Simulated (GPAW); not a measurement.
# Rise of the in-plane dielectric function of 6H-SiC from a bootstrap long-range kernel

## What is wanted

An optical design in 6H-SiC needs the ordinary refractive index in the transparent range. The random-phase approximation (RPA) leaves out the attraction between the excited electron and its hole, and so tends to give too small a dielectric function once the gap has been corrected. A cheap remedy is an exchange-correlation kernel −α/q². This memo works out how much it adds for a field in the xy plane, at zero frequency and at 2.845 eV.

"Zero frequency" here means the electronic response with the ions held still. The true static constant of this polar crystal is larger, because the lattice also responds.

## The model

In Hartree atomic units, where α is a pure number, the response without the long-range Coulomb term obeys the matrix equation

χ̄ = χ₀ + χ₀(v̄ + f_xc)χ̄

Here χ₀ is the independent-particle response, and v̄ is the Coulomb interaction without its zero reciprocal-lattice vector. With h the head (the 00 element) of χ̄, the macroscopic dielectric function for q → 0 is

ε = 1 − (4π/q²)h

Without f_xc the same equation defines the RPA response, χ̄_RPA = (1 − χ₀v̄)⁻¹χ₀. Taking χ₀v̄χ̄ to the left and multiplying by (1 − χ₀v̄)⁻¹ gives

χ̄ = χ̄_RPA + χ̄_RPA f_xc χ̄

The first approximation is to let f_xc = −α/q² act on the head alone. The head then closes on itself:

h = h_RPA − h_RPA(α/q²)h, or 1/h = 1/h_RPA + α/q²

Since h = −(q²/4π)(ε − 1), and likewise for the RPA, q² cancels:

1/(ε − 1) = 1/(ε_RPA − 1) − α/4π

ε − 1 = (ε_RPA − 1)/[1 − (α/4π)(ε_RPA − 1)]

The second approximation is a single static α at all frequencies. The bootstrap condition sets it without a fit, as f_xc = ε⁻¹(0)/h_IP, where h_IP is the head of χ₀. With x = ε_RPA(0) − 1 and x₀ = ε_IP(0) − 1,

α/4π = 1/[ε(0)x₀]

Putting this into the static formula gives (ε − 1)(x₀ε − x) = xx₀ε, that is

x₀ε² − (x + x₀ + xx₀)ε + x = 0

At ε = 1 the left side is −xx₀, so one root lies on each side of 1, and the larger is the physical one. If local fields are neglected in the kernel, x₀ ≈ x and the condition becomes (ε − 1)² = xε.

Dividing the quadratic by x₀ε shows what controls the rise:

ε − ε_RPA = (x/x₀)(1 − 1/ε)

For large ε the rise tends to x/x₀, which is one unit only when local fields are negligible.

## Input

The starting structure, measured by diffraction, came from the Crystallography Open Database.

| quantity | symbol | value | unit | origin |
| --- | --- | --- | --- | --- |
| origin of the cell | cell | measured (diffraction) | – | structure |
| k-point mesh of the calculation | k | 12×12×6 | – | setting of the run |
| cutoff for local fields | E_LF | 60 | eV | setting of the run |
| Lorentzian broadening of the spectrum | η | 0.1 | eV | setting of the run |
| least direct gap on the mesh, scissors shift included | E_g^dir | 4.073 | eV | computed [1] |
| scissors shift in both calculations | Δ | 1 | eV | chosen condition |
| static RPA dielectric constant with local fields | ε_RPA(0) | 6.160 | – | computed [2] |
| photon energy below the edge | E_b | 2.845 | eV | chosen condition |
| RPA ε₁ there | ε_RPA(E_b) | 6.873 | – | computed [2] |
| static constant without local fields (independent particles) | ε_IP(0) | 6.467 | – | computed [2] |

[1] Computed: GPAW 26.7.0, DFT, LDA, plane-wave PAW (GPAW data sets), scalar-relativistic, bands on a dense mesh at fixed density.

[2] Computed: GPAW 26.7.0, DFT, LDA, plane-wave PAW (GPAW data sets), scalar-relativistic, linear-response TDDFT, optical limit.

## Working at zero frequency

The two susceptibilities are

x = 6.160 − 1 = 5.160

x₀ = 6.467 − 1 = 5.467

With x₀ ≈ x, the larger root is

ε⁽¹⁾(0) = 1 + x/2 + √(x²/4 + x) = 1 + 5.160/2 + √11.82 = 1 + 5.160/2 + 3.437 = 7.017

With x₀ kept, the linear coefficient is

b = x + x₀ + xx₀ = 5.160 + 5.467 + 5.160 × 5.467 = 38.84

and the root is

ε(0) = [b + √(b² − 4xx₀)]/(2x₀)

ε(0) = [38.84 + √(38.84² − 112.8)]/(2 × 5.467) = (38.84 + 37.36)/(2 × 5.467) = 6.969

The rise over the RPA and the kernel strength follow:

δε = 6.969 − 6.160 = 0.809

α = 4π/[ε(0)x₀] = 4π/(6.969 × 5.467) = 0.330

## Working below the edge

The chosen energy lies 1.228 eV below the least direct gap, about twelve times the broadening. Absorption is small there, and the real part can be used alone:

ε(E_b) = 1 + (6.873 − 1)/[1 − 0.330 × (6.873 − 1)/4π]

ε(E_b) = 1 + 5.873/(1 − 0.1542) = 1 + 5.873/0.8458 = 7.944

The rise is 7.944 − 6.873 = 1.071, and the refractive index is

n(E_b) = √7.944 = 2.819

A bound exciton would appear as a zero of the denominator, which requires

ε_c = 1 + 4π/α = 1 + 4π/0.330 = 39.1

This is nearly six times the RPA value at E_b. Since ε_RPA stays finite at a three-dimensional band edge, no such pole is expected to disturb the result. The real crystal does have weakly bound excitons, attached to its indirect gap; this kernel does not describe them.

## Answer and its doubt

The kernel raises the dielectric function by 0.809 at zero frequency, about 13 %, and by 1.071 at 2.845 eV, about 16 %.

The static rise says little about electron-hole attraction in SiC in particular. By the formula for ε − ε_RPA, a common change of 2 % in x and x₀, such as a somewhat different scissors shift would cause, moves it by only a few thousandths. The bootstrap condition itself largely fixes its size.

As a property of the crystal, ε(0) is less certain than the arithmetic suggests, because it rests on the chosen scissors shift and on the assumed kernel. A Bethe–Salpeter calculation on quasiparticle energies would replace both the assumed kernel and the chosen shift. For design, the ordinary index measured on the actual wafer at 2.845 eV is the better number.

## Against the full matrix solution

| quantity | model | reference value | unit | model less reference |
| --- | --- | --- | --- | --- |
| static constant, against the full matrix solution with the kernel on all reciprocal-lattice vectors | 6.969 | 6.976 (a) | – | −0.0070 (−0.1 %) |
| static constant with ε₀ ≈ ε_RPA, same reference | 7.017 | 6.976 (a) | – | +0.041 (+0.6 %) |
| rise over the RPA | 0.809 | 0.816 (a) | – | −0.0070 (−0.9 %) |
| ε₁ below the edge | 7.944 | 7.951 (a) | – | −0.0070 (−0.1 %) |

(a) Full calculation, as in [2].

The reference is a computation with the same kind of kernel and the same level of band structure. It tests the restriction to the head, not the kernel's truth for SiC.

The closed form is low by 0.007 at both energies, while rounding in the working accounts for only about 0.001. The likely cause is the kernel's action on the finite reciprocal-lattice vectors. If it has the form −α/|q + G|² there, it weakens the Coulomb interaction by the fraction α/4π, roughly 3 %. Local fields lower the static constant by about 0.3, so weakening them by that fraction returns about 0.01. This argument gives the sign of the miss and its order of size.

The shortcut x₀ ≈ x errs the other way. It raises the estimate by 0.048, of which the missing finite-vector part hides 0.007, leaving the error of +0.041. Keeping the independent-particle constant in the kernel therefore matters more here than extending the kernel beyond the head.

Measured cost of this study's runs, whether or not they are used above (GPAW, LDA, SiC, 12 atoms, cutoff 450 eV), all on 1 thread of Arm Neoverse V1, shared host:

| run | k-mesh | local-field cutoff | runs | wall time |
| --- | --- | --- | --- | --- |
| SCF | 8×8×2 | – | 1 | 39 s |
| states at fixed density | 12×12×6 | – | 1 | 16 min |
| dielectric function | 12×12×6 | 60 eV | 2 | 77 to 81 s each |

Each time is that of one step. Some steps read the files of earlier runs, which need not all be listed here.
